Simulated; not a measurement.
**Ta_Zr (−1) in a 96-atom cell of ZrO2 (P2_1/c)**

Wanted: the geometry of Ta_Zr at charge −1 in ZrO2 (P2_1/c), and the states that it brings. We take a cell of 96 host atoms with 1 Zr taken out and 1 Ta put in.

Method: plane-wave PAW DFT, r2SCAN; relaxation and single points of a defect supercell at fixed charge in a uniform background.

## Step 1: Set-up

The cell holds 96 atoms: 31 Zr, 64 O and 1 Ta. Cell: a = 10.304 Å, b = 10.454 Å, c = 10.658 Å, α = 90.0°, β = 99.4°, γ = 90.0°. It derives from ZrO2 (space group P2_1/c). Nearest the centre at fractional (0.638, 0.521, 0.605): Ta88 at 0.00 Å, O90 at 2.05 Å, O24 at 2.07 Å, O68 at 2.15 Å, O77 at 2.16 Å, O91 at 2.17 Å, O93 at 2.26 Å, O58 at 2.27 Å. The cell carries charge −1.

Screening for the image-charge correction: ε∞ = principal values (4.99, 5.46, 5.48), ε0 = principal values (17.55, 22.75, 24.92), computed on the host (DFPT, PBEsol, on the r2SCAN cell), and a cell off the functional's own equilibrium shifts the ionic part.

The cell's shortest repeat is 10.3 Å.

The total moment is held at 2 μB.

## Step 2: Relaxation, r2SCAN

Each atom starts 0.05 Å or so off its site in a random direction. Forces are taken at one point at (¼, ¼, ¼). The cell holds 1 electron more than the neutral one, with a uniform background that keeps it neutral on the whole. The moment is locked at 2 μB to get this spin state; other moments, where tried, are runs of their own.

File qm1_M2.relax/input.yaml:

```yaml
crystal:
  lattice:
    - [5.15224356, 0.0, 0.00176417]
    - [0.0, 5.22701853, 0.0]
    - [-0.87177064, 0.0, 5.25741753]
  atoms:
    - { symbol: Zr, position: [0.7238563, 0.95788826, 0.79024022] }
    - { symbol: Zr, position: [0.7238563, 0.54211174, 0.29024022] }
    - { symbol: Zr, position: [0.2761437, 0.45788826, 0.70975978] }
    - { symbol: Zr, position: [0.2761437, 0.04211174, 0.20975978] }
    - { symbol: O, position: [0.06920479, 0.16631108, 0.84402479] }
    - { symbol: O, position: [0.06920479, 0.33368892, 0.34402479] }
    - { symbol: O, position: [0.55039684, 0.25737204, 0.0220931] }
    - { symbol: O, position: [0.44960316, 0.75737204, 0.4779069] }
    - { symbol: O, position: [0.55039684, 0.24262796, 0.5220931] }
    - { symbol: O, position: [0.44960316, 0.74262796, 0.9779069] }
    - { symbol: O, position: [0.93079521, 0.66631108, 0.65597521] }
    - { symbol: O, position: [0.93079521, 0.83368892, 0.15597521] }
  supercell: [2, 2, 2]
  defects: [{ substitution: { at: 87, symbol: Ta } }]
total_charge: -1
basis:
  ecutwfc: 500
  xc_grid: 2
hamiltonian:
  xc: r2scan
  pseudopotentials: { kind: paw, paw: { folder: soft_1 } }
kpoints:
  mp_grid: { grid: [1, 1, 1], shift: [0.25, 0.25, 0.25] }
magnetization:
  spin_polarized: true
  initial_magnetization: 2
  spin_locking: { lock_magnetization: hard }
scf:
  occupations: { method: fixed }
  max_iter: 80
output:
  forces: true
  charged_corrections:
    epsilon: [[5.41, 0.0, 0.17], [0.0, 5.46, 0.0], [0.17, 0.0, 5.06]]
    static_epsilon: [[24.57, 0.0, 1.56], [0.0, 22.75, 0.0], [1.56, 0.0, 17.9]]
relax:
  f_tol: 0.02
  max_steps: 80
  random_displacement: { amplitude: 0.05, seed: 4178 }
checkpoint:
  write: "../qm1_M2.relax.run"
  compress: false
  write_wavefunctions: true
  write_every: 100000
```

On the command line:

```sh
dft run input.yaml --threads 4 --pin off --max-ram 15073MiB --backend cpu --events-out ev --progress --plain --runs-dir out
```

Numbers of over 12 decimals in the logs are rounded to 6 here.

The log of the run:

```text
[... repeated set-up lines and file paths are left out, and long positions are rounded to six places ...]
Warning: This run holds its total moment fixed (magnetization.spin_locking.lock_magnetization: hard) and mixes its density by anderson or broyden (scf.mixing.algorithm, typed or taken by auto). [...]
Engine: dft, aarch64-unknown-linux-gnu
Pseudopotentials: kind: paw
Pseudopotential: Zr, paw, valence charge 12, recommended cutoff 500 eV (meta_gga), soft_1/Zr.paw
Pseudopotential: O, paw, valence charge 6, recommended cutoff 500 eV (meta_gga), soft_1/O.paw
Pseudopotential: Ta, paw, valence charge 13, recommended cutoff 500 eV (meta_gga), soft_1/Ta.paw
Functional definition: r2SCAN
  parameter k0 = 0.174
  parameter k1 = 0.065
  parameter a1 = 4.9479
  exchange = r2scan_x(k0 = k0, k1 = k1, a1 = a1)
  correlation = r2scan_c
Crystal: 96 atoms, lattice volume = 1132.759 Å³
Basis set: ecut = 500 eV, 28759 PW (Γ), exchange–correlation on 160×160×160 points (8 copies of the dense FFT grid, shifted against one another)
Bands: 482, of which v1, the nominal top of the filled ones, is band 385 counted from 1 (384 counted from 0)
Symmetry: 1 space group operations
k-points: 1
Non-local potential: Zr, projectors of the file, l = 0: 3, l = 1: 2, l = 2: 2, l = 3: 1
Non-local potential: O, projectors of the file, l = 0: 2, l = 1: 2, l = 2: 1
Non-local potential: Ta, projectors of the file, l = 0: 3, l = 1: 2, l = 2: 2, l = 3: 1
PAW form: soft (Blöchl's): semilocal exchange-correlation on the pseudo side does not see the compensation charge
PAW frozen core: Zr, regenerated for the run's functional (the file was generated under x = pbe(κ = 0.804, μ = 0.219515), c = pbe(β = 0.066725))
PAW frozen core: O, regenerated for the run's functional (the file was generated under x = pbe(κ = 0.804, μ = 0.219515), c = pbe(β = 0.066725))
PAW frozen core: Ta, regenerated for the run's functional (the file was generated under x = pbe(κ = 0.804, μ = 0.219515), c = pbe(β = 0.066725))
PAW one-centre angular grid: Zr, 590 points (default); XC on 160 Gauss nodes
PAW one-centre angular grid: O, 302 points (default); XC on 160 Gauss nodes
PAW one-centre angular grid: Ta, 590 points (default); XC on 160 Gauss nodes
Initial density: superposition of atomic densities (chi_scale 0.1, normalization cell, long waves kept (reshape's long-wave potential 0.06 eV rms))
Starting moments: Σ|m| = 2 μB on 96 of 96 sites
Initial wavefunctions: pseudopotential atomic-orbital guess
Functional: x = r2scan, c = r2scan; τ floored in thin density (d = 2e-4 eV/Å³)
SCF iter   1: F=—  HF=-176550.316036 eV  |F-HF|=—  |Δ(HF+E_count)|=         —  Δρ=3.14e-2 (↑2.96e-2 ↓3.14e-2)  dr2=4.73e1  dr2_τ=2.14e0  dr2_m=3.08e-2  M=2.000 μB ∫|m|=2.013 μB  β_m=1.20  ethr=3.10e-3  ⟨swp⟩=5.0  Hψ=2668  notcnv=0  defer=178
preconditioner: auto → Resta (q_TF=auto, 2.558 Å⁻¹)  ε∞=5.1  [insulator: Δε(μ)=0.106 eV  Ē_g=12.350 eV  n_scr=316 (ndim 8)  ℏωp=25.0 eV  f_vac=0.000  ε∞_Penn≈5.1]
spin=Collinear: Resta preconditioning applied to the charge; magnetization (m = ρ↑ − ρ↓) channel mixes plain (no charge-response kernel on spin).
SCF iter   2: F=—  HF=-176550.849310 eV  |F-HF|=—  |Δ(HF+E_count)|=   5.33e-1  Δρ=2.16e-2 (↑2.16e-2 ↓2.16e-2)  dr2=1.90e1  dr2_τ=3.07e-1  dr2_m=7.22e-2  M=2.000 μB ∫|m|=2.104 μB  β_m=1.20  ethr=3.10e-3  ⟨swp⟩=4.0  Hψ=1559  notcnv=0  defer=182  κ⁻¹=1.0e0(r=1)
SCF iter   3: F=—  HF=-176554.432837 eV  |F-HF|=—  |Δ(HF+E_count)|=    3.58e0  Δρ=1.62e-2 (↑1.62e-2 ↓1.39e-2)  dr2=1.03e1  dr2_τ=1.46e-1  dr2_m=1.48e-1  M=2.000 μB ∫|m|=2.178 μB  β_m=1.20  ethr=2.47e-3  ⟨swp⟩=2.5  Hψ=2014  notcnv=0  defer=186  κ⁻¹=1.1e-1(r=2)
SCF iter   4: F=—  HF=-176554.573946 eV  |F-HF|=—  |Δ(HF+E_count)|=   1.41e-1  Δρ=1.15e-2 (↑1.15e-2 ↓1.15e-2)  dr2=5.94e0  dr2_τ=6.59e-2  dr2_m=3.32e-3  M=2.000 μB ∫|m|=2.112 μB  β_m=1.20  ethr=1.33e-3  ⟨swp⟩=2.5  Hψ=2165  notcnv=0  defer=190  κ⁻¹=3.9e-2(r=3)
SCF iter   5: F=—  HF=-176555.731520 eV  |F-HF|=—  |Δ(HF+E_count)|=    1.16e0  Δρ=1.52e-2 (↑1.52e-2 ↓3.77e-3)  dr2=1.12e1  dr2_τ=2.11e-1  dr2_m=6.20e-1  M=2.000 μB ∫|m|=2.322 μB  β_m=1.20  ethr=7.72e-4  ⟨swp⟩=3.5  Hψ=2082  notcnv=0  defer=189  κ⁻¹=4.2e-3(r=4)
SCF iter   6: F=—  HF=-176555.180034 eV  |F-HF|=—  |Δ(HF+E_count)|=   5.51e-1  Δρ=1.01e-2 (↑1.01e-2 ↓3.35e-3)  dr2=4.96e0  dr2_τ=9.52e-2  dr2_m=2.40e-1  M=2.000 μB ∫|m|=2.200 μB  β_m=1.20  ethr=7.72e-4  ⟨swp⟩=2.5  Hψ=1275  notcnv=0  defer=188  κ⁻¹=2.8e-3(r=5)
SCF iter   7: F=—  HF=-176555.185323 eV  |F-HF|=—  |Δ(HF+E_count)|=   5.29e-3  Δρ=6.97e-3 (↑6.97e-3 ↓2.16e-3)  dr2=2.17e0  dr2_τ=4.60e-2  dr2_m=1.22e-1  M=2.000 μB ∫|m|=2.188 μB  β_m=1.20  ethr=6.44e-4  ⟨swp⟩=3.0  Hψ=1656  notcnv=0  defer=188  κ⁻¹=1.4e-3(r=6)
SCF iter   8: F=—  HF=-176555.036948 eV  |F-HF|=—  |Δ(HF+E_count)|=   1.48e-1  Δρ=2.08e-3 (↑2.08e-3 ↓1.31e-3)  dr2=1.68e-1  dr2_τ=2.80e-3  dr2_m=6.58e-3  M=2.000 μB ∫|m|=2.157 μB  β_m=1.20  ethr=2.81e-4  ⟨swp⟩=3.0  Hψ=1337  notcnv=0  defer=190  κ⁻¹=3.5e-4(r=7)
SCF iter   9: F=—  HF=-176555.046173 eV  |F-HF|=—  |Δ(HF+E_count)|=   9.22e-3  Δρ=1.30e-3 (↑1.30e-3 ↓1.03e-3)  dr2=4.36e-2  dr2_τ=7.24e-4  dr2_m=7.07e-4  M=2.000 μB ∫|m|=2.158 μB  β_m=1.20  ethr=2.19e-5  ⟨swp⟩=2.0  Hψ=1772  notcnv=0  defer=190  κ⁻¹=1.3e-4(r=8)
SCF iter  10: F=—  HF=-176555.055986 eV  |F-HF|=—  |Δ(HF+E_count)|=   9.81e-3  Δρ=6.90e-4 (↑6.23e-4 ↓6.90e-4)  dr2=1.41e-2  dr2_τ=1.41e-4  dr2_m=1.95e-4  M=2.000 μB ∫|m|=2.159 μB  β_m=1.20  ethr=5.67e-6  ⟨swp⟩=3.0  Hψ=1565  notcnv=0  defer=190  κ⁻¹=4.3e-5(r=8)
SCF iter  11: F=—  HF=-176555.058820 eV  |F-HF|=—  |Δ(HF+E_count)|=   2.83e-3  Δρ=7.12e-4 (↑7.12e-4 ↓3.71e-4)  dr2=2.51e-2  dr2_τ=4.88e-4  dr2_m=1.45e-3  M=2.000 μB ∫|m|=2.157 μB  β_m=1.20  ethr=1.84e-6  ⟨swp⟩=2.5  Hψ=1563  notcnv=0  defer=190  κ⁻¹=3.1e-5(r=8)
SCF iter  12: F=—  HF=-176555.058517 eV  |F-HF|=—  |Δ(HF+E_count)|=   3.03e-4  Δρ=2.34e-4 (↑2.34e-4 ↓1.59e-4)  dr2=1.20e-3  dr2_τ=2.39e-5  dr2_m=5.21e-5  M=2.000 μB ∫|m|=2.158 μB  β_m=1.20  ethr=1.84e-6  ⟨swp⟩=3.0  Hψ=1562  notcnv=0  defer=190  κ⁻¹=1.9e-5(r=8)
SCF iter  13: F=—  HF=-176555.056918 eV  |F-HF|=—  |Δ(HF+E_count)|=   1.60e-3  Δρ=2.57e-4 (↑2.57e-4 ↓1.34e-4)  dr2=2.06e-3  dr2_τ=3.31e-5  dr2_m=8.39e-5  M=2.000 μB ∫|m|=2.159 μB  β_m=1.20  ethr=1.56e-7  ⟨swp⟩=2.0  Hψ=1385  notcnv=0  defer=189  κ⁻¹=3.0e-6(r=8)
SCF iter  14: F=—  HF=-176555.056873 eV  |F-HF|=—  |Δ(HF+E_count)|=   4.53e-5  Δρ=8.44e-5 (↑6.99e-5 ↓8.44e-5)  dr2=2.05e-4  dr2_τ=3.42e-6  dr2_m=7.60e-6  M=2.000 μB ∫|m|=2.159 μB  β_m=1.20  ethr=1.56e-7  ⟨swp⟩=2.5  Hψ=1556  notcnv=0  defer=190  κ⁻¹=1.7e-6(r=8)
[...]
SCF iter   3: F=—  HF=-176557.023991 eV  |F-HF|=—  |Δ(HF+E_count)|=   4.64e-5  Δρ=7.22e-5 (↑7.22e-5 ↓7.08e-5)  dr2=1.47e-4  dr2_τ=4.69e-6  dr2_m=4.25e-6  M=2.000 μB ∫|m|=2.124 μB  β_m=1.20  ethr=6.48e-8  ⟨swp⟩=2.5  Hψ=1140  notcnv=0  defer=182  κ⁻¹=5.3e-2(r=2)
SCF iter   4: F=—  HF=-176557.024028 eV  |F-HF|=—  |Δ(HF+E_count)|=   3.75e-5  Δρ=4.91e-5 (↑4.91e-5 ↓4.56e-5)  dr2=9.85e-5  dr2_τ=1.30e-6  dr2_m=4.87e-7  M=2.000 μB ∫|m|=2.124 μB  β_m=1.20  ethr=1.91e-8  ⟨swp⟩=2.5  Hψ=1367  notcnv=0  defer=182  κ⁻¹=2.5e-3(r=3)
SCF iter   5: F=—  HF=-176557.022197 eV  |F-HF|=—  |Δ(HF+E_count)|=   1.83e-3  Δρ=4.13e-5 (↑4.13e-5 ↓2.96e-5)  dr2=4.79e-5  dr2_τ=2.01e-6  dr2_m=3.61e-6  M=2.000 μB ∫|m|=2.124 μB  β_m=1.20  ethr=1.28e-8  ⟨swp⟩=2.5  Hψ=1553  notcnv=0  defer=182  κ⁻¹=1.6e-3(r=4)
SCF iter   6: F=—  HF=-176557.022201 eV  |F-HF|=—  |Δ(HF+E_count)|=   3.88e-6  Δρ=1.20e-5 (↑1.20e-5 ↓1.01e-5)  dr2=6.08e-6  dr2_τ=1.06e-7  dr2_m=1.15e-7  M=2.000 μB ∫|m|=2.124 μB  β_m=1.20  ethr=6.23e-9  ⟨swp⟩=2.0  Hψ=1552  notcnv=0  defer=182  κ⁻¹=3.1e-4(r=5)
SCF iter   7: F=—  HF=-176557.022202 eV  |F-HF|=—  |Δ(HF+E_count)|=   5.95e-7  Δρ=6.19e-6 (↑6.15e-6 ↓6.19e-6)  dr2=1.44e-6  dr2_τ=2.40e-8  dr2_m=1.07e-8  M=2.000 μB ∫|m|=2.124 μB  β_m=1.20  ethr=7.89e-10  ⟨swp⟩=2.5  Hψ=1433  notcnv=0  defer=182  κ⁻¹=1.3e-4(r=6)
SCF iter   8: F=—  HF=-176557.022202 eV  |F-HF|=—  |Δ(HF+E_count)|=   4.01e-7  Δρ=2.71e-6 (↑2.71e-6 ↓2.66e-6)  dr2=2.04e-7  dr2_τ=4.53e-9  dr2_m=4.33e-9  M=2.000 μB ∫|m|=2.124 μB  β_m=1.20  ethr=1.87e-10  ⟨swp⟩=2.5  Hψ=1524  notcnv=0  defer=182  κ⁻¹=2.1e-5(r=7)
SCF iter   9: F=-176557.022202 eV  HF=-176557.022202 eV  |F-HF|=2.88e-8  |Δ(HF+E_count)|=   6.83e-8  Δρ=1.54e-6 (↑1.54e-6 ↓1.54e-6)  dr2=6.51e-8  dr2_τ=1.39e-9  dr2_m=3.66e-10  M=2.000 μB ∫|m|=2.124 μB  ethr=1.30e-11  ⟨swp⟩=3.5  Hψ=2514  notcnv=0
SCF 8 converged in 9 iterations: F = -176557.022202 eV  dr2 = 6.51e-8
relax step   8: F+E_penalty+E_count = -176557.02220229 eV  Δ(F+E_penalty+E_count) = -4.096e-4 eV  max|allowed force component| = 1.811e-2 eV/Å  Δτ_max = 0.0058 Å  (9 SCF iters, accepted)
NSCF: frozen V_eff on 1 k-points
the band table was solved once a step of the walk had ended and its energy, with any forces and stress, was formed, with the checks that follow a solve (4029 applications of the Hamiltonian). They found nothing against the state; [...]
iter 1 solved again at ethr=8.48e-12 eV; its pass at ethr=3.10e-3 eV (dr2=6.53e-8 eV) is discarded
SCF iter   1: F=—  HF=-176557.022202 eV  |F-HF|=—  |Δ(HF+E_count)|=         —  Δρ=1.54e-6 (↑1.54e-6 ↓1.54e-6)  dr2=6.52e-8  dr2_τ=1.39e-9  dr2_m=3.65e-10  M=2.000 μB ∫|m|=2.124 μB  β_m=1.20  ethr=8.48e-12  ⟨swp⟩=1.0  Hψ=2679  notcnv=0
SCF iter   2: F=-176557.022202 eV  HF=-176557.022202 eV  |F-HF|=1.89e-8  |Δ(HF+E_count)|=   1.58e-8  Δρ=1.16e-6 (↑1.15e-6 ↓1.16e-6)  dr2=3.96e-8  dr2_τ=7.12e-10  dr2_m=1.81e-11  M=2.000 μB ∫|m|=2.124 μB  ethr=8.46e-12  ⟨swp⟩=2.5  Hψ=1744  notcnv=0
SCF 9 converged in 2 iterations: F = -176557.022202 eV  dr2 = 3.96e-8
NSCF: frozen V_eff on 1 k-points
the band table was solved once a step of the walk had ended and its energy, with any forces and stress, was formed, with the checks that follow a solve (2697 applications of the Hamiltonian). They found nothing against the state; [...]
SCF converged after 2 iterations
Stability not checked: this state was not tested for a lower state beside it, because the mixer in use, unlike msr1, does not test its closes by its own steps (another_mixer; see scf.mixing.algorithm and scf.lower_state_search)
Magnetization: 2.0000 μB (386.0000 up, 384.0000 down)
Absolute magnetization: 2.1359 μB (∫|ρ↑−ρ↓|, with the PAW one-centre terms)
Spin contamination: 0.0063 ħ² per cell (⟨S²⟩ above its minimum at these occupations)
Per-site moments (μB) at R_I (Å): [(0.00790197, 0.846802), (0.00209675, 0.844263), (0.00344591, 0.848201), [... 93 left out ...]
Free energy (F): -176557.022202 eV
Harris-Foulkes:  -176557.022202 eV  (|F-HF|=1.89e-8)
Internal energy: -176557.022202 eV  (E = F + TS)
E sigma→0 (E₀):  -176557.022202 eV
Fermi energy:    14.016445 (↑ 14.016445, ↓ 9.930669) eV
--- Per-component energies (eV) ---
  E_band       = -3705.058734
  E_kinetic    = 21133.809517
  E_local      = -40040.636874  (includes V_loc(G=0)·N_el)
  E_nonlocal   = 5520.296940
  E_hartree    = 13991.278289
  E_xc         = -9550.142311
  E_vxc        = -13181.720944  (∫ρ·V_xc dr)
  E_paw        = -111274.399413  (= ΣΔE_a)
  E_vpaw       = -5922.123779  (= ΣTr[D̂ρ^β])
  E_aug_tail   = 0.017072  (compensation charges beyond the density's cutoff)
  E_vtau       = 802.743398  (kinetic-family band-sum trace: ∫τ·v_τ [+ j·A + Jᵃ·Aᵃ] dr)
  E_ewald      = -56329.337656
  E_core_change = -7.907766  (= ΣΔE_core)
  E_smearing   = -0.000000  (= −TS)
  E_closure    = 0.000000  (closes the sum)
  E_deformation_potential = -20.107800  (in the stress; not in F)
  Σ components = -176557.022202   (vs F -176557.022202, Δ=0.00e0)
--- Forces (eV/Å), atoms counted from 1 ---
  atom   1  Zr    -0.00117496     0.00014755    -0.00414561
  atom   2  Zr    -0.00006111     0.00255689    -0.00281923
  [... 21 atoms left out ...]
  atom  24  O      0.01810968     0.00324338     0.00187897
  [... 33 atoms left out ...]
  atom  58  O     -0.00083376     0.00124686     0.00368316
  [... 9 atoms left out ...]
  atom  68  O     -0.00078621     0.00041833    -0.00529255
  [... 8 atoms left out ...]
  atom  77  O      0.00055214    -0.00284811     0.00623273
  [... 9 atoms left out ...]
  atom  87  Zr    -0.00358118    -0.00184031     0.01139941
  atom  88  Ta    -0.01289353     0.00841549    -0.00286552
  [... 1 atom left out ...]
  atom  90  O     -0.00219363     0.00637917     0.00427795
  atom  91  O      0.00242048     0.00079710    -0.00801402
  [... 1 atom left out ...]
  atom  93  O     -0.00327886    -0.00633093    -0.00055100
  [... 3 atoms left out ...]
  max |Σ_I F_I| component: 1.62e-3 eV/Å
--- Charged-cell corrections in eV (Makov–Payne, q = -1.000 e, ε = [[24.570, 0.000, 1.560], [0.000, 22.750, 0.000], [1.560, 0.000, 17.900]]) ---
  F (periodic)     = -176557.022202  (uncorrected; the corrections below are reported, never added to it)
  E_corr1          = +0.090423  (monopole, q²α_M/2ε̄L, of the cell on which ε is isotropic)
  F Makov-Payne    = -176556.931779  (F + E_corr1; no measured alignment; for a localised charge, not one spread in a band: unchecked)
  no potential alignment in this run, which stands beside a crystal: run the host's input off dft write-host-input, and read the two finished runs by dft place-levels (neither reads a slab, a wire or a sheet, whose cell leaves a vacuum)
--- Band table (eV) ---
  k-point 0 ↑: bands = ["-57.7955", "-39.0198", "-39.0106", "-39.0044", [... 474 left out ...] "17.4828", "17.5404", "17.5890", "17.6009"]
  k-point 0 ↓: bands = ["-57.2902", "-39.0128", "-39.0038", "-38.9999", [... 474 left out ...] "17.5101", "17.5697", "17.6208", "17.6320"]
--- Relaxed structure (8 steps of the walk, 8 accepted, 0 SCFs on fresh bases) ---
  F+E_penalty+E_count = -176557.02220229 eV   max|allowed force component| = 1.811e-2 eV/Å
  atoms:
    - { symbol: Zr, position: [0.363729, 0.479844, 0.397406] }
    - { symbol: Zr, position: [0.361122, 0.271294, 0.145376] }
    [... 21 atoms left out ...]
    - { symbol: O, position: [0.470196, 0.417313, 0.580404] }
    [... 33 atoms left out ...]
    - { symbol: O, position: [0.721586, 0.373029, 0.489553] }
    [... 9 atoms left out ...]
    - { symbol: O, position: [0.719081, 0.377302, 0.741326] }
    [... 8 atoms left out ...]
    - { symbol: O, position: [0.538286, 0.583111, 0.427765] }
    [... 9 atoms left out ...]
    - { symbol: Zr, position: [0.636136, 0.726220, 0.852546] }
    - { symbol: Ta, position: [0.641891, 0.522680, 0.604128] }
    [... 1 atom left out ...]
    - { symbol: O, position: [0.534718, 0.667309, 0.671890] }
    - { symbol: O, position: [0.779979, 0.626527, 0.508311] }
    [... 1 atom left out ...]
    - { symbol: O, position: [0.777693, 0.622408, 0.758464] }
    [... 3 atoms left out ...]
```

It took 16 min on 4 threads of Arm Neoverse V2, shared host; peak memory 7.7 GiB.

Relaxation path:

```csv
step,energy less that of the first step (eV),largest force component (eV/Å)
1,0.0000,2.2325
2,-1.1659,1.0840
3,-1.9229,0.5950
4,-1.9442,0.2469
5,-1.9447,0.5471
6,-1.9611,0.1037
7,-1.9648,0.0410
8,-1.9652,0.0181
```

The atoms that moved most (Å, from the sites as typed, ahead of the random displacement, the mean shift of all atoms taken out):

```csv
atom,dx,dy,dz,length
O91,0.060,-0.026,-0.030,0.072
O77,0.034,-0.004,0.059,0.068
O68,-0.057,-0.018,0.023,0.065
O24,0.051,0.001,0.024,0.056
Zr62,-0.033,0.044,-0.003,0.055
Ta88,0.046,0.013,-0.009,0.049
O89,-0.032,0.011,0.032,0.047
O93,0.036,0.008,-0.029,0.047
```

The largest force component ends at 0.0181 eV/Å, within the tolerance of 0.02 eV/Å. The energy fell by 1.97 eV, counted from the randomly displaced start.

Neighbours of Ta88 at the end:

```csv
atom,distance (Å)
O24,2.064
O90,2.071
O77,2.102
O68,2.168
O91,2.173
O58,2.223
O93,2.236
Zr1,3.348
Zr62,3.393
Zr86,3.402
Zr75,3.404
Zr87,3.405
```

(Continued in part 2 of 2.)

[Logs are printed without paths, hosts, clocks, repeated set-up lines and the standing remarks that a program may print on its own settings, such as how far it seeks lower states.]

[Hosts, paths, dates, database ids (printed as entryN), source tags and the programs' standing remarks are cut or masked in the printed files.]

[A defect's name tells the site on which it was built; relaxed atoms can leave that site.]

[For some hosts the program warned that the k-mesh of the response run may be too coarse for force constants and the static dielectric constant; such warnings are not shown here.]
